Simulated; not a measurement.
# Computing U for Eu in EuZnGe, part 2 of 2

Wanted: U for Eu in EuZnGe without fitting to experiment, with its cost and its spread between recipes.

functionals named at each step; plane waves, U on orthogonalised atomic orbitals unless named otherwise, collinear spin, no spin–orbit coupling.

So far, computed U (eV): step 4 (PBE, one cell) 6.52; step 5 (PBE, q-mesh 2×2×1) 6.91.

## Step 6: PBE, shifted q-mesh 2×2×1

Level of this step: PBE with U on Eu f by linear response, ortho-atomic projectors.

A mesh of wavevectors stands for a supercell in which the shifted site is farther from its images; shifted off q = 0, it leaves out the wavevector at which all images move together.

The input, input.yaml:

```yaml
crystal:
  lattice:
    - [4.28010825, 0.0, 0.0]
    - [-2.140054125, 3.706682475, 0.0]
    - [0.0, 0.0, 8.66232078]
  atoms:
    - { symbol: Eu, position: [0.0, 0.0, 0.5], spin: 7.6 }
    - { symbol: Eu, position: [0.0, 0.0, 0.0], spin: 7.6 }
    - { symbol: Zn, position: [0.666666667, 0.333333333, 0.75] }
    - { symbol: Zn, position: [0.333333333, 0.666666667, 0.25] }
    - { symbol: Ge, position: [0.666666667, 0.333333333, 0.25] }
    - { symbol: Ge, position: [0.333333333, 0.666666667, 0.75] }
magnetization:
  spin_polarized: true
kpoints:
  mp_grid: { grid: [8, 8, 4] }
hamiltonian:
  xc: pbe
  hubbard:
    sites: [{ species: Eu, l: f, u_eff: linear-response }]
    projectors: ortho-atomic
    lr: { qmesh: [2, 2, 1], qmesh_shift: [0.5, 0.5, 0.5] }
scf:
  occupations: { method: fermi_dirac, width: 0.1 }
output:
  eigenvalues: true
```

Started as:

```bash
> dft run input.yaml --threads 4 --pin off --max-ram 14336MiB --backend cpu --events-out ev --progress --plain --runs-dir out
```

Numbers of over 12 decimals in the logs are rounded to 6 here.

Log:

```text
[...]
LR-U cycle 1: input U_eff = [0.000, 0.000] eV
Crystal: 6 atoms, lattice volume = 137.428 Å³
Basis set: ecut = 420 eV, 2663 PW (Γ)
Bands: 61, of which v1, the nominal top of the filled ones, is band 43 counted from 1 (42 counted from 0)
Symmetry: 24 space group operations
[...]
k-points: 30 of 256
[...]
Starting moments: Σ|m| = 15.2 μB on 2 of 6 sites
[...]
k-point 1 ↑: bands = [... 39 lower, 8.5386, 8.5386, 8.5871, 8.5871, 8.6127, 8.6133, 9.5078, 10.3158, ... 14 higher]
  k-point 2 ↑: bands = [... 39 lower, 8.5583, 8.5583, 8.5583, 8.6130, 8.6130, 8.7028, 8.7028, 10.7067, ... 14 higher]
  k-point 29 ↓: bands = [... 39 lower, 14.7068, 15.3383, 15.3383, 15.9759, 15.9759, 16.0836, 16.0836, 17.0646, ... 14 higher]
Occupation matrices written to <dir>
[key lines of the parts left out:]
SCF converged after 18 iterations
Magnetization: 14.1371 μB (50.0685 up, 35.9315 down)
Free energy (F): -32763.678927 eV
Fermi energy:    10.631922 eV
```

Run time: 7.3 min. Hardware: 4 threads of Arm Neoverse V1, shared host; peak memory 3.9 GiB.

Site by site:

```csv
site,electrons,χ₀ (1/eV),χ (1/eV),U (eV)
Eu1 and 1 alike,6.736,-1.525,-0.1311,6.97
```

For Eu1 the on-site elements alone give 1/χ₀ − 1/χ = 6.97 eV, the inverses of the full matrices 6.97 eV, and the program reports 6.97 eV. The state, moments and gap printed next belong to the closing SCF at this U.

This step gave:

```yaml
magnetization: 14.14 μB
final_state: ferromagnetic
largest_moment: 6.941 μB
```

U on Eu is 6.97 eV here against 6.91 eV (+0.9 %) in the run that differs in the way the response is sampled alone (PBE, q-mesh 2×2×1), at 2.0 times its CPU time. Only one of the two values carries the program's interpolation, which is part of the difference.

## Step 7: PBE, one cell, self-consistent

The one-shot value comes from a state without U, which may be far from the corrected one. Cycling feeds each U back until it stands.

Edit input.yaml of step 6 so:

```diff
@@ -19,5 +19,5 @@
   hubbard:
-    sites: [{ species: Eu, l: f, u_eff: linear-response }]
+    sites: [{ species: Eu, l: f, u_eff: self-consistent }]
     projectors: ortho-atomic
-    lr: { qmesh: [2, 2, 1], qmesh_shift: [0.5, 0.5, 0.5] }
+    lr: { max_cycles: 12 }
 scf:
```

Log:

```text
Engine: dft, aarch64-unknown-linux-gnu
Pseudopotentials: kind: paw
Pseudopotential: Eu, paw, valence charge 17, recommended cutoff 420 eV (normal), Eu.paw
Pseudopotential: Zn, paw, valence charge 12, recommended cutoff 420 eV (normal), Zn.paw
Pseudopotential: Ge, paw, valence charge 14, recommended cutoff 420 eV (normal), Ge.paw
Functional definition: PBE
  parameter kappa = 0.804
  parameter beta = 0.066725
[...]
[key lines of the parts left out:]
Magnetization: 14.1383 μB (50.0692 up, 35.9308 down)
Free energy (F): -32761.838202 eV
Fermi energy:    10.691468 eV
```

The job ended after 3.6 min (4 threads; peak memory 1.1 GiB).

The run ended with an error.

The program's message: “Error: linear-response U: the corrected shell of site 0 shows no occupation response to shifts 0.025 eV apart (bare Δn = -1.013e-13, screened Δn = -1.030e-13 electrons; at least one NaN or at or below …”

## Step 8: PBE, q-mesh 2×2×1, atomic projectors

The orbitals on which electrons are counted define U, so another set of projectors gives another number.

Edit input.yaml of step 7 so:

```diff
@@ -19,5 +19,5 @@
   hubbard:
-    sites: [{ species: Eu, l: f, u_eff: self-consistent }]
-    projectors: ortho-atomic
-    lr: { max_cycles: 12 }
+    sites: [{ species: Eu, l: f, u_eff: linear-response }]
+    projectors: atomic
+    lr: { qmesh: [2, 2, 1] }
 scf:
```

Log:

```text
[...]
LR-U cycle 1: input U_eff = [0.000, 0.000] eV
Crystal: 6 atoms, lattice volume = 137.428 Å³
Basis set: ecut = 420 eV, 2663 PW (Γ)
Bands: 61, of which v1, the nominal top of the filled ones, is band 43 counted from 1 (42 counted from 0)
Symmetry: 24 space group operations
[...]
k-points: 30 of 256
[...]
Starting moments: Σ|m| = 15.2 μB on 2 of 6 sites
[...]
k-point 1 ↑: bands = [... 39 lower, 8.5515, 8.5569, 8.6069, 8.6069, 8.6348, 8.6352, 9.5448, 10.3191, ... 14 higher]
  k-point 2 ↑: bands = [... 39 lower, 8.5746, 8.5746, 8.5746, 8.6353, 8.6353, 8.7455, 8.7455, 10.7186, ... 14 higher]
  k-point 29 ↓: bands = [... 39 lower, 14.7122, 15.3372, 15.3372, 15.9753, 15.9753, 16.0805, 16.0805, 17.0593, ... 14 higher]
Occupation matrices written to <dir>
[key lines of the parts left out:]
SCF converged after 17 iterations
Magnetization: 14.1375 μB (50.0688 up, 35.9312 down)
Free energy (F): -32763.754869 eV
Fermi energy:    10.637168 eV
```

Run time: 3.7 min. Hardware: 4 threads; peak memory 2.5 GiB.

Site by site:

```
           site  electrons  χ₀ (1/eV)  χ (1/eV)  U (eV)
Eu1 and 1 alike      6.762     -1.398   -0.1324    6.82
```

For Eu1 the on-site elements alone give 1/χ₀ − 1/χ = 6.84 eV, the inverses of the full matrices 6.77 eV, and the program reports 6.82 eV, after an interpolation towards a dense mesh that it makes on unshifted meshes and on single cells of several shells. The state, moments and gap printed next belong to the closing SCF at this U.

Read from the output:

```yaml
magnetization: 14.14 μB
final_state: ferromagnetic
largest_moment: 6.937 μB
```

U on Eu is 6.82 eV here against 6.91 eV (-1 %) in the run that differs in the projectors alone (PBE, q-mesh 2×2×1), at 0.99 times its CPU time.

## Step 9: PBE, q-mesh 2×2×1, broyden mixing with step 0.1

A mesh of wavevectors stands for a supercell in which the shifted site is farther from its images. Changed on purpose: broyden mixing with step 0.1.

Edit input.yaml of step 8 so:

```diff
@@ -20,3 +20,3 @@
     sites: [{ species: Eu, l: f, u_eff: linear-response }]
-    projectors: atomic
+    projectors: ortho-atomic
     lr: { qmesh: [2, 2, 1] }
@@ -24,2 +24,3 @@
   occupations: { method: fermi_dirac, width: 0.1 }
+  mixing: { algorithm: broyden, beta: 0.1 }
 output:
```

Log:

```text
[...]
LR-U cycle 1: input U_eff = [0.000, 0.000] eV
Crystal: 6 atoms, lattice volume = 137.428 Å³
Basis set: ecut = 420 eV, 2663 PW (Γ)
Bands: 61, of which v1, the nominal top of the filled ones, is band 43 counted from 1 (42 counted from 0)
Symmetry: 24 space group operations
[...]
k-points: 30 of 256
[...]
Starting moments: Σ|m| = 15.2 μB on 2 of 6 sites
[...]
k-point 1 ↑: bands = [... 39 lower, 8.5649, 8.5649, 8.6137, 8.6137, 8.6394, 8.6399, 9.5123, 10.3161, ... 14 higher]
  k-point 2 ↑: bands = [... 39 lower, 8.5848, 8.5848, 8.5848, 8.6396, 8.6396, 8.7233, 8.7233, 10.7076, ... 14 higher]
  k-point 29 ↓: bands = [... 39 lower, 14.7060, 15.3373, 15.3373, 15.9748, 15.9748, 16.0823, 16.0823, 17.0635, ... 14 higher]
Occupation matrices written to <dir>
[key lines of the parts left out:]
SCF converged after 36 iterations
Magnetization: 14.1369 μB (50.0685 up, 35.9315 down)
Free energy (F): -32763.682536 eV
Fermi energy:    10.632062 eV
```

Run time: 4.5 min. Hardware: 4 threads; peak memory 2.5 GiB; 17 min of CPU time.

Site by site:

```csv
site,electrons,χ₀ (1/eV),χ (1/eV),U (eV)
Eu1 and 1 alike,6.736,-1.411,-0.1310,6.91
```

For Eu1 the on-site elements alone give 1/χ₀ − 1/χ = 6.92 eV, the inverses of the full matrices 6.85 eV, and the program reports 6.91 eV, after an interpolation towards a dense mesh that it makes on unshifted meshes and on single cells of several shells. The state, moments and gap printed next belong to the closing SCF at this U.

Numbers from this step:

```
magnetization  : 14.14 μB
final state    : ferromagnetic
largest moment : 6.94 μB
```

U on Eu is 6.91 eV here against 6.91 eV (+0.0 %) in the run that differs in the settings alone (PBE, q-mesh 2×2×1), at 1.2 times its CPU time.

## Step 10: PBE, q-mesh 2×2×1, self-consistent

The one-shot value comes from a state without U, which may be far from the corrected one. Cycling feeds each U back until it stands.

Edit input.yaml of step 9 so:

```diff
@@ -19,8 +19,7 @@
   hubbard:
-    sites: [{ species: Eu, l: f, u_eff: linear-response }]
+    sites: [{ species: Eu, l: f, u_eff: self-consistent }]
     projectors: ortho-atomic
-    lr: { qmesh: [2, 2, 1] }
+    lr: { qmesh: [2, 2, 1], max_cycles: 10 }
 scf:
   occupations: { method: fermi_dirac, width: 0.1 }
-  mixing: { algorithm: broyden, beta: 0.1 }
 output:
```

Log:

```text
Engine: dft, aarch64-unknown-linux-gnu
Pseudopotentials: kind: paw
Pseudopotential: Eu, paw, valence charge 17, recommended cutoff 420 eV (normal), Eu.paw
Pseudopotential: Zn, paw, valence charge 12, recommended cutoff 420 eV (normal), Zn.paw
Pseudopotential: Ge, paw, valence charge 14, recommended cutoff 420 eV (normal), Ge.paw
Functional definition: PBE
  parameter kappa = 0.804
  parameter beta = 0.066725
[...]
[key lines of the parts left out:]
Magnetization: 14.1392 μB (50.0696 up, 35.9304 down)
Free energy (F): -32761.919588 eV
Fermi energy:    10.685737 eV
```

The job ended after 32 min (4 threads; peak memory 2.7 GiB).

The run stopped without converging, so none of its numbers is a property of the system.

The program's message: “Error: did not converge after 100 iterations: occupied_bands_unconverged = 24 (threshold 0), under the density mixer `msr1`, which `scf.mixing.algorithm: auto` chose by the deck's other keys (type `sc …”

## Step 11: Comparison

In 2 runs the self-consistent cycles ran away to U of over 30 eV, so the one-shot value is no stable fixed point there.

```csv
run,k-mesh,state of the response,U(Eu) (eV),largest moment at that U (μB),CPU time
PBE,9×9×4,-,0,6.76,64 s
"PBE, one cell",8×8×4,chosen order,6.52,6.94,3.6 min
"PBE, q-mesh 2×2×1",8×8×4,chosen order,6.91,6.94,15 min
"PBE, shifted q-mesh 2×2×1",8×8×4,chosen order,6.97,6.94,29 min
"PBE, q-mesh 2×2×1, atomic projectors",8×8×4,chosen order,6.82,6.94,14 min
"PBE, q-mesh 2×2×1, broyden mixing with step 0.1",8×8×4,chosen order,6.91,6.94,17 min
```

## Step 12: Summary of results

```json
{
  "U(Eu), one-shot value on the finest mesh": "6.97 eV",
  "range of U(Eu) over these recipes": "6.52 to 6.97 eV"
}
```

Linear response puts U for Eu in EuZnGe at 7.0 eV (PBE, shifted q-mesh 2×2×1), and the recipes tried spread from 6.5 to 7.0 eV. The cheapest one-shot value (PBE, one cell) is 6.52 eV and that on the finest mesh (PBE, shifted q-mesh 2×2×1) 6.97 eV, -6 % apart, at 7.9 times the CPU time. The magnetic states on which the responses were measured: chosen order; 2 starts finished among the 2 run to choose the order.

[Logs and program files are shortened in this print: banners, set-up blocks, solver, clock and traceback lines can be left out without a mark of their own.]

[Logs are printed without paths, hosts, clocks, repeated set-up lines and the standing remarks that a program may print on its own settings, such as how far it seeks lower states.]

[Hosts, paths, dates, database ids (printed as entryN), source tags and the programs' standing remarks are cut or masked in the printed files.]

[Where a cell is said to come from a database of computed structures, the database is the Materials Project.]
